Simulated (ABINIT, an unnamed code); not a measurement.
# WO3 (Pm-3m): Bethe-Salpeter spectra with ABINIT, part 2 of 3

Aim: the absorption spectrum of WO3 (Pm-3m) with electron-hole interaction, and what each part of the kernel does.

ABINIT 10.8.3 and the unnamed code; LDA and many-body steps on it, plane waves. Known limits of the many-body steps: not at the basis limit; no spin-orbit coupling; coarse k mesh; bindings not settled in the k mesh.

So far. Step 5 (Excitons): The lowest state lies at 2.463 eV, 0.297 eV under the direct gap. Step 6 (Triplet (no exchange term)): The lowest triplet lies at 2.450 eV; without spin-orbit coupling triplets are dark, so no spectrum is read.

## (7) Beyond Tamm-Dancoff

Level of this step: Bethe-Salpeter equation on LDA with a scissors shift, plane waves, norm-conserving pseudopotentials (ABINIT).

run.abi reads:

```
acell 3*1.0 Angstrom
rprim 
  3.806204750000 0.000000000000 0.000000000000
  0.000000000000 3.806204750000 0.000000000000
  0.000000000000 0.000000000000 3.806204750000
ntypat 2
znucl 74 8
natom 4
typat 1 2 2 2
xred 
  0.000000000000 0.000000000000 0.000000000000
  0.000000000000 0.000000000000 0.500000000000
  0.000000000000 0.500000000000 0.000000000000
  0.500000000000 0.000000000000 0.000000000000
pp_dirpath "pseudos"
pseudos "W.upf, O.upf"
ecut 36
ngkpt 4 4 4
nshiftk 1
shiftk 0 0 0
kptopt 1
chksymbreak 0
istwfk *1
occopt 1
irdwfk 1
optdriver 99
bs_calctype 1
mbpt_sciss 1.158 eV
bs_loband 11
nband 19
bs_exchange_term 1
bs_coulomb_term 11
bs_coupling 1
bs_algorithm 1
bs_freq_mesh 0 7 0.05 eV
zcut 0.15 eV
ecuteps 3.6
ecutwfn 18
inclvkb 2
irdscr 1
indata_prefix "in"
outdata_prefix "out"
tmpdata_prefix "tmp"
```

The run is started by

```bash
$ OMP_NUM_THREADS=1 mpirun -n 4 abinit run.abi > log
```

Numbers of over 12 decimals in the logs are rounded to 6 here.

The log of the run:

```text
.Version 10.8.3 of ABINIT. v10.8.2 released Aug 2026.

 Symmetries : space group Pm -3 m (#221); Bravais cP (primitive cubic)
[... echo of the input left out ...]
== DATASET  1 ==================================================================
-   mpi_nproc: 4, omp_nthreads: 1 (-1 if OMP is not activated)

--- !DatasetInfo
iteration_state: {dtset: 1, }
dimensions: {natom: 4, nkpt: 10, mband: 19, nsppol: 1, nspinor: 1, nspden: 1, mpw: 1376, }
cutoff_energies: {ecut:  18.0, pawecutdg:  -1.0, }
electrons: {nelect:   3.20000000E+01, charge:   0.00000000E+00, occopt:   1.00000000E+00, tsmear:   1.00000000E-02, }

 Exciton: Calculation of dielectric properties by solving the Bethe-Salpeter equation
 in frequency domain and reciprocal space on a transitions basis set.
 Based on a program developed by L. Reining, V. Olevano, F. Sottile,
 S. Albrecht, and G. Onida. Incorporated in ABINIT by M. Giantomassi.

.Using double precision arithmetic ; gwpc =  8

[... cell and pseudopotentials left out ...]
--------------------------------------------------------------------------------

 ==== K-mesh for the wavefunctions ====
 Number of points in the irreducible wedge :    10
[... list of points left out ...]
 Together with 48 symmetry operations and time-reversal symmetry
 yields    64 points in the full Brillouin Zone.

 ==== Q-mesh for the screening function ====
 Number of points in the irreducible wedge :    10
[... list of points left out ...]
 Together with 48 symmetry operations and time-reversal symmetry
 yields    64 points in the full Brillouin Zone.

 vcoul_init : cutoff-mode = AUXILIARY_FUNCTION
 q-points for optical limit:   1
     1)      0.000010    0.000020    0.000030
 setmesh: FFT mesh size selected  =    20x   20x   20
[...]
q = (  0.000000  0.000000  1.144751) [r.l.u.]
 q = (  1.144751  0.000000  0.000000) [r.l.u.]
 q = (  0.000000  1.144751  0.000000) [r.l.u.]
 q = (  0.000000  0.000000  1.144751) [r.l.u.]
 Number of electrons calculated from density =   31.9682; Expected =   32.0000
 average of density, n =  0.085910
 r_s =    1.4059
 omega_plasma =   28.2734 [eV]

. Writing resonant excitonic Hamiltonian on file out_BSR; file size=   0.01 [Gb].
. Writing coupling excitonic Hamiltonian on file out_BSC; file size=   0.01 [Gb].
. Direct diagonalization of the full excitonic Hamiltonian, Matrix size= 2304
. Using LAPACK sequential version to solve FHv = ev with H positive definite.
 First excitonic eigenvalue:    2.46 [eV].
 Last  excitonic eigenvalue:   12.47 [eV].

 GW  direct gap       2.76  0.00 [eV]
 EXC direct gap       2.46  0.00 [eV]
 EXC binding energy   0.30  0.00 [eV]

 Excitonic eigenvalues up to the GW energy gap [eV]
*** (  2.46  0.00)
*** (  2.46  0.00)
*** (  2.46  0.00)
[...]
*** (  2.74  0.00)
*** (  2.74  0.00)

 Macroscopic dielectric function:
 omega [eV] <KS_RPA_nlf>  <GW_RPA_nlf>  <BSE>
   0.0000  15.0009   0.0000   9.8431   0.0000  10.8520  -0.0000
   0.0500  15.0110   0.0626   9.8453   0.0136  10.8553   0.0197
   0.1000  15.0414   0.1259   9.8520   0.0273  10.8650   0.0396
[...]
0.4000  15.6821   0.5595   9.9893   0.1130  11.0646   0.1657
   0.4500  15.8757   0.6493  10.0290   0.1284  11.1227   0.1888

 Writing KS-RPA macroscopic dielectric function without local fields to file: out_RPA_NLF_MDF
 Writing GW-RPA macroscopic dielectric function without local fields to file: out_GW_NLF_MDF
 Writing EXC Macroscopic dielectric function to file: out_EXC_MDF

== END DATASET(S) ==============================================================
================================================================================

 -outvars: echo values of variables after computation  --------
           etotal      0.0000000000E+00
            nband          19
             nkpt          10
          spgroup         221
 [... the other variables as echoed above ...]

 Calculation completed.
```

This step gave:

- direct gap of the transition levels: 2.760 eV
- transitions in the window: 1152
- lowest state: 2.46 eV
- binding of the lowest state below the direct gap: 0.2995 eV
- Coulomb term of one mesh cell: 0.1624 eV

The binding is 1.8 times the screened Coulomb term of one mesh cell (0.16 eV), so it is not shown settled.

The lowest state lies at 2.460 eV, 0.300 eV under the direct gap.

Mean over the three Cartesian directions of q; broadening 0.15 eV; transition window only. Limits: finite bands, cutoff and mesh; no spin-orbit coupling; coarse k mesh; exciton not shown settled in the k mesh. ε₂ against photon energy; read off at these points:

| photon energy (eV) | BSE | no electron-hole interaction | Kohn-Sham, no shift |
| --- | --- | --- | --- |
| 0.00 | 0 | 0 | 0 |
| 0.20 | 0.0799 | 0.0549 | 0.257 |
| 0.40 | 0.166 | 0.113 | 0.559 |
| 0.60 | 0.265 | 0.178 | 0.976 |
| 0.80 | 0.386 | 0.254 | 1.64 |
| 1.00 | 0.547 | 0.349 | 2.90 |
| 1.20 | 0.774 | 0.474 | 5.83 |
| 1.40 | 1.12 | 0.646 | 15.3 |
| 1.60 | 1.70 | 0.901 | 51.6 |
| 1.65 | 1.90 | 0.984 | 59.8 |
| 1.80 | 2.79 | 1.31 | 35.5 |
| 2.00 | 5.26 | 2.02 | 10.8 |
| 2.20 | 12.7 | 3.46 | 4.79 |
| 2.40 | 43.6 | 7.08 | 2.82 |
| 2.50 | 60.9 | 11.3 | 2.38 |
| 2.60 | 45.0 | 19.8 | 2.18 |
| 2.80 | 15.4 | 59.2 | 2.70 |
| 3.00 | 6.11 | 27.1 | 2.86 |
| 3.20 | 3.33 | 8.90 | 2.45 |
| 3.40 | 2.32 | 4.26 | 2.80 |
| 3.60 | 2.21 | 2.67 | 2.61 |
| 3.80 | 3.68 | 2.22 | 4.69 |
| 4.00 | 3.17 | 3.06 | 9.72 |
| 4.20 | 2.79 | 2.62 | 20.8 |
| 4.40 | 3.62 | 2.67 | 13.1 |
| 4.60 | 4.59 | 2.71 | 6.40 |
| 4.80 | 11.9 | 2.83 | 3.72 |
| 5.00 | 18.4 | 5.61 | 4.16 |
| 5.20 | 9.48 | 11.8 | 5.80 |
| 5.35 | 5.37 | 20.7 | 4.21 |
| 5.40 | 4.67 | 20.3 | 3.65 |
| 5.60 | 2.74 | 11.6 | 2.30 |
| 5.80 | 2.34 | 5.66 | 1.57 |
| 6.00 | 3.41 | 3.58 | 1.95 |
| 6.20 | 3.23 | 4.48 | 1.26 |
| 6.40 | 1.87 | 5.59 | 0.660 |
| 6.60 | 1.28 | 3.32 | 0.529 |
| 6.80 | 0.911 | 2.08 | 0.324 |

## (8) Dielectric constant by perturbation theory

This step: unnamed code; DFT, LDA, linear response to an electric field, plane waves, PAW.

The response to a uniform field gives ε∞, a yardstick for the screening that GW builds on its mesh.

input.yaml reads:

```yaml
crystal:
  lattice:
    - [3.80620475, 0.0, 0.0]
    - [0.0, 3.80620475, 0.0]
    - [0.0, 0.0, 3.80620475]
  atoms:
    - { symbol: W, position: [0.0, 0.0, 0.0] }
    - { symbol: O, position: [0.0, 0.0, 0.5] }
    - { symbol: O, position: [0.0, 0.5, 0.0] }
    - { symbol: O, position: [0.5, 0.0, 0.0] }
kpoints:
  mp_grid: { grid: [6, 6, 6] }
hamiltonian:
  xc: lda
scf:
  occupations: { method: fixed }
dielectric: {}
```

The run is started by

```bash
$ dft run input.yaml --threads 4 --pin off --max-ram 7372MiB --backend cpu --events-out ev --progress --plain --runs-dir out
```

The log of the run:

```text
Engine: dft, aarch64-unknown-linux-gnu
Pseudopotentials: kind: paw
Pseudopotential: W, paw, valence charge 14, recommended cutoff 420 eV (normal), W.paw
Pseudopotential: O, paw, valence charge 6, recommended cutoff 420 eV (normal), O.paw
Functional definition: SPW92
  exchange = slater_x
  correlation = pw_c
Crystal: 4 atoms, lattice volume = 55.141 Å³
[...]
-0.00000   -1.78234    0.00000
[...]
site 2:
[...]
0.00000    0.00000   -1.78234
    site 3:
        -9.76182   -0.00000    0.00000
        -0.00000   -1.78234   -0.00000
        -0.00000   -0.00000   -1.78234
  Z* charge neutrality: 1.542e-3 e pre-enforcement
  solved inside a basis spanned on kpoints, on 8×8×8 k-points transformed towards the longest dipole: ε∞ is read to err by 3.3e-2, Z* by 6.4e-2 e (field_mesh: kpoints solves on kpoints); Z* is corrected for what the basis lacks
[key lines of the parts left out:]
SCF converged after 9 iterations
Free energy (F): -11796.627438 eV
Fermi energy:    5.714087 eV
```

The job ended after 14 s (4 threads; peak memory 0.45 GiB).

The field response gives a mean ε∞ of 9.48, which the model screening below takes as its input.

## (9) Model screening

This step: ABINIT 10.8.3; Bethe-Salpeter equation on LDA with a scissors shift, plane waves, norm-conserving pseudopotentials.

Changes to run.abi since step 7:

```diff
@@ -28,9 +28,9 @@
 mbpt_sciss 1.158 eV
-bs_loband 11
+bs_loband 8
 nband 19
 bs_exchange_term 1
-bs_coulomb_term 11
-bs_coupling 1
-bs_algorithm 1
-bs_freq_mesh 0 7 0.05 eV
+bs_coulomb_term 21
+bs_coupling 0
+bs_algorithm 2
+bs_freq_mesh 0 9 0.05 eV
 zcut 0.15 eV
@@ -39,3 +39,6 @@
 inclvkb 2
-irdscr 1
+mdf_epsinf 9.48
+irdden 1
+bs_haydock_niter 300
+bs_haydock_tol -0.02 0
 indata_prefix "in"
```

The run is started by

```bash
$ OMP_NUM_THREADS=1 mpirun -n 4 abinit run.abi > log
```

The log of the run:

```text
.Version 10.8.3 of ABINIT. v10.8.2 released Aug 2026.

 Symmetries : space group Pm -3 m (#221); Bravais cP (primitive cubic)
[... echo of the input left out ...]
== DATASET  1 ==================================================================
-   mpi_nproc: 4, omp_nthreads: 1 (-1 if OMP is not activated)

--- !DatasetInfo
iteration_state: {dtset: 1, }
dimensions: {natom: 4, nkpt: 10, mband: 19, nsppol: 1, nspinor: 1, nspden: 1, mpw: 1376, }
cutoff_energies: {ecut:  18.0, pawecutdg:  -1.0, }
[...]
0.0500  15.1096   0.0627   9.9216   0.0136  11.1556   0.0204
   0.1000  15.1400   0.1261   9.9284   0.0273  11.1657   0.0410
[...]
0.4000  15.7816   0.5603  10.0660   0.1133  11.3723   0.1717
   0.4500  15.9755   0.6502  10.1059   0.1288  11.4326   0.1958

== END DATASET(S) ==============================================================
================================================================================

 -outvars: echo values of variables after computation  --------
           etotal      0.0000000000E+00
            nband          19
             nkpt          10
          spgroup         221
 [... the other variables as echoed above ...]

 Calculation completed.
```

This step gave:

* direct gap of the transition levels: 2.760 eV
* transitions in the window: 1728
* Coulomb term of one mesh cell: 0.2834 eV

## (10) Empty states on the mesh, 4×4×4 mesh, 32 bands

This step: DFT, LDA, plane waves, norm-conserving pseudopotentials.

Changes to run.abi since step 9:

```diff
@@ -19,26 +19,13 @@
 nshiftk 1
-shiftk 0 0 0
-kptopt 1
+shiftk 0.11 0.21 0.31
+kptopt 3
 chksymbreak 0
+iscf -2
+irdden 1
 istwfk *1
-occopt 1
-irdwfk 1
-optdriver 99
-bs_calctype 1
-mbpt_sciss 1.158 eV
-bs_loband 8
-nband 19
-bs_exchange_term 1
-bs_coulomb_term 21
-bs_coupling 0
-bs_algorithm 2
-bs_freq_mesh 0 9 0.05 eV
-zcut 0.15 eV
-ecuteps 3.6
-ecutwfn 18
-inclvkb 2
-mdf_epsinf 9.48
-irdden 1
-bs_haydock_niter 300
-bs_haydock_tol -0.02 0
+nband 32
+nbdbuf 4
+tolwfr 1e-09
+nstep 60
+prtvol 0
 indata_prefix "in"
```

The log of the run:

```text
.Version 10.8.3 of ABINIT. v10.8.2 released Aug 2026.

 Symmetries : space group Pm -3 m (#221); Bravais cP (primitive cubic)
[... echo of the input left out ...]
== DATASET  1 ==================================================================
-   mpi_nproc: 4, omp_nthreads: 1 (-1 if OMP is not activated)

--- !DatasetInfo
iteration_state: {dtset: 1, }
dimensions: {natom: 4, nkpt: 64, mband: 32, nsppol: 1, nspinor: 1, nspden: 1, mpw: 3852, }
cutoff_energies: {ecut:  36.0, pawecutdg:  -1.0, }
[...]
0.15498    0.16140    0.16447    0.34021    0.34956    0.37250    0.63578    0.64289
   0.64885    0.73377    0.73791    0.74412    0.88913    0.90757    0.92135    1.00612
 prteigrs : prtvol=0 or 1, do not print more k-points.

== END DATASET(S) ==============================================================
================================================================================

 -outvars: echo values of variables after computation  --------
            nband          32
             nkpt          64
          spgroup         221
 [... the other variables as echoed above ...]

 Calculation completed.
```

This step gave:

* gap: 0.7766 eV
* k of the valence top: -0.4725, -0.4475, -0.4225
* k of the conduction bottom: 0.0275, 0.0525, 0.0775
* least direct gap: 1.891 eV
* k points computed: 64
* lowest point of the top converged band, above the valence top: 15.35 eV

On this mesh the gap is 0.777 eV.

## (11) Shifted k mesh (4×4×4)

This step: Bethe-Salpeter equation on LDA with a scissors shift, plane waves, norm-conserving pseudopotentials.

Changes to run.abi since step 10:

```diff
@@ -22,10 +22,23 @@
 chksymbreak 0
-iscf -2
+istwfk *1
+occopt 1
+irdwfk 1
+optdriver 99
+bs_calctype 1
+mbpt_sciss 1.158 eV
+bs_loband 8
+nband 19
+bs_exchange_term 1
+bs_coulomb_term 21
+bs_coupling 0
+bs_algorithm 2
+bs_freq_mesh 0 9 0.05 eV
+zcut 0.15 eV
+ecuteps 3
+ecutwfn 18
+inclvkb 2
+mdf_epsinf 9.48
 irdden 1
-istwfk *1
-nband 32
-nbdbuf 4
-tolwfr 1e-09
-nstep 60
-prtvol 0
+bs_haydock_niter 300
+bs_haydock_tol -0.02 0
 indata_prefix "in"
```

The log of the run:

```text
.Version 10.8.3 of ABINIT. v10.8.2 released Aug 2026.

 Symmetries : space group Pm -3 m (#221); Bravais cP (primitive cubic)
[... echo of the input left out ...]
== DATASET  1 ==================================================================
-   mpi_nproc: 4, omp_nthreads: 1 (-1 if OMP is not activated)

--- !DatasetInfo
iteration_state: {dtset: 1, }
dimensions: {natom: 4, nkpt: 64, mband: 19, nsppol: 1, nspinor: 1, nspden: 1, mpw: 1374, }
cutoff_energies: {ecut:  18.0, pawecutdg:  -1.0, }
[...]
0.0500   7.9908   0.0162   5.9302   0.0049   6.4946   0.0068
   0.1000   7.9988   0.0326   5.9326   0.0098   6.4980   0.0137
[...]
0.4000   8.1635   0.1386   5.9817   0.0400   6.5667   0.0564
   0.4500   8.2120   0.1588   5.9958   0.0453   6.5866   0.0640

== END DATASET(S) ==============================================================
================================================================================

 -outvars: echo values of variables after computation  --------
           etotal      0.0000000000E+00
            nband          19
             nkpt          64
          spgroup         221
 [... the other variables as echoed above ...]

 Calculation completed.
```

This step gave:

```
direct gap of the transition levels : 3.049 eV
transitions in the window           : 1728
Coulomb term of one mesh cell       : 0.2834 eV
```

Mean over the three Cartesian directions of q; broadening 0.15 eV; transition window only. Limits: finite bands, cutoff and mesh; no spin-orbit coupling; coarse k mesh; exciton not shown settled in the k mesh. ε₂ against photon energy; read off at these points:

| photon energy (eV) | BSE | no electron-hole interaction | Kohn-Sham, no shift |
| --- | --- | --- | --- |
| 0.000 | 0 | 0 | 0 |
| 0.250 | 0.0346 | 0.0246 | 0.0832 |
| 0.500 | 0.0718 | 0.0507 | 0.180 |
| 0.750 | 0.115 | 0.0802 | 0.311 |
| 1.000 | 0.169 | 0.115 | 0.519 |
| 1.250 | 0.242 | 0.160 | 0.916 |
| 1.500 | 0.350 | 0.22 | 1.91 |
| 1.750 | 0.524 | 0.307 | 5.99 |
| 2.000 | 0.853 | 0.445 | 15.2 |
| 2.150 | 1.22 | 0.573 | 17.6 |
| 2.250 | 1.63 | 0.691 | 14.0 |
| 2.500 | 4.45 | 1.22 | 5.88 |
| 2.750 | 13.1 | 2.77 | 3.27 |
| 2.950 | 18.1 | 7.67 | 3.40 |
| 3.000 | 17.5 | 10.1 | 3.71 |
| 3.250 | 8.24 | 17.3 | 6.54 |
| 3.300 | 7.38 | 17.7 | 6.76 |
| 3.500 | 4.87 | 9.96 | 8.09 |
| 3.750 | 3.84 | 4.76 | 9.28 |
| 3.800 | 4.15 | 4.16 | 9.29 |
| 4.000 | 6.19 | 3.09 | 7.36 |
| 4.250 | 7.74 | 4.40 | 7.21 |
| 4.500 | 9.52 | 6.75 | 8.51 |
| 4.600 | 9.76 | 7.33 | 8.24 |
| 4.750 | 8.73 | 8.95 | 6.94 |
| 4.950 | 7.22 | 9.31 | 5.74 |
| 5.000 | 7.23 | 9.15 | 6.06 |
| 5.250 | 8.22 | 6.89 | 5.87 |
| 5.500 | 7.18 | 7.71 | 3.06 |
| 5.750 | 5.04 | 8.30 | 2.32 |
| 6.000 | 4.88 | 5.97 | 1.52 |
| 6.250 | 2.61 | 6.76 | 0.922 |
| 6.500 | 1.60 | 4.78 | 0.560 |
| 6.750 | 1.35 | 2.46 | 0.392 |
| 7.000 | 0.729 | 2.21 | 0.264 |
| 7.250 | 0.489 | 1.19 | 0.200 |
| 7.500 | 0.343 | 0.784 | 0.169 |
| 7.750 | 0.261 | 0.484 | 0.134 |
| 8.000 | 0.209 | 0.343 | 0.107 |
| 8.250 | 0.158 | 0.24 | 0.0916 |
| 8.500 | 0.129 | 0.192 | 0.0785 |
| 8.750 | 0.103 | 0.161 | 0.0671 |
| 9.000 | 0.0884 | 0.127 | 0.0588 |

## (12) Empty states on the mesh, 6×6×6 mesh, 32 bands

This step: DFT, LDA, plane waves, norm-conserving pseudopotentials.

Changes to run.abi since step 11:

```diff
@@ -17,3 +17,3 @@
 ecut 36
-ngkpt 4 4 4
+ngkpt 6 6 6
 nshiftk 1
@@ -22,23 +22,10 @@
 chksymbreak 0
+iscf -2
+irdden 1
 istwfk *1
-occopt 1
-irdwfk 1
-optdriver 99
-bs_calctype 1
-mbpt_sciss 1.158 eV
-bs_loband 8
-nband 19
-bs_exchange_term 1
-bs_coulomb_term 21
-bs_coupling 0
-bs_algorithm 2
-bs_freq_mesh 0 9 0.05 eV
-zcut 0.15 eV
-ecuteps 3
-ecutwfn 18
-inclvkb 2
-mdf_epsinf 9.48
-irdden 1
-bs_haydock_niter 300
-bs_haydock_tol -0.02 0
+nband 32
+nbdbuf 4
+tolwfr 1e-09
+nstep 60
+prtvol 0
 indata_prefix "in"
```

The log of the run:

```text
.Version 10.8.3 of ABINIT. v10.8.2 released Aug 2026.

 Symmetries : space group Pm -3 m (#221); Bravais cP (primitive cubic)
[... echo of the input left out ...]
== DATASET  1 ==================================================================
-   mpi_nproc: 4, omp_nthreads: 1 (-1 if OMP is not activated)

--- !DatasetInfo
iteration_state: {dtset: 1, }
dimensions: {natom: 4, nkpt: 216, mband: 32, nsppol: 1, nspinor: 1, nspden: 1, mpw: 3866, }
cutoff_energies: {ecut:  36.0, pawecutdg:  -1.0, }
[...]
0.15089    0.15416    0.15584    0.33731    0.34166    0.36898    0.63944    0.64284
   0.64743    0.73357    0.73542    0.73836    0.90541    0.91571    0.92219    1.00869
 prteigrs : prtvol=0 or 1, do not print more k-points.

== END DATASET(S) ==============================================================
================================================================================

 -outvars: echo values of variables after computation  --------
            nband          32
             nkpt         216
          spgroup         221
 [... the other variables as echoed above ...]

 Calculation completed.
```

This step gave:

| Quantity | Value |
| --- | --- |
| gap | 0.6495 eV |
| k of the valence top | -0.4817, -0.465, -0.4483 |
| k of the conduction bottom | 0.0183, 0.035, 0.0517 |
| least direct gap | 1.749 eV |
| k points computed | 216 |
| lowest point of the top converged band, above the valence top | 15.04 eV |

On this mesh the gap is 0.650 eV.

(Continued in part 3 of 3.)

[Paths, hosts, dates, memory and timing lines, banners, echoed tables and standing remarks are left out of the program output.]

[Logs are printed without paths, hosts, clocks, repeated set-up lines and the standing remarks that a program may print on its own settings, such as how far it seeks lower states.]

[Runs of the session that timed out or met a known fault of the program may be left out.]

[Hosts, paths, dates, database ids (printed as entryN), source tags and the programs' standing remarks are cut or masked in the printed files.]

[G0W0 gaps are taken among the corrected bands and points alone; a level outside them can change the order at an edge.]

[Where the unnamed code stands beside ABINIT at settings called matched, ABINIT's density can come from a denser mesh and the files from another edition; pairs whose starting gaps differed by over 0.03 eV were left out, so agreement reads better than it is.]
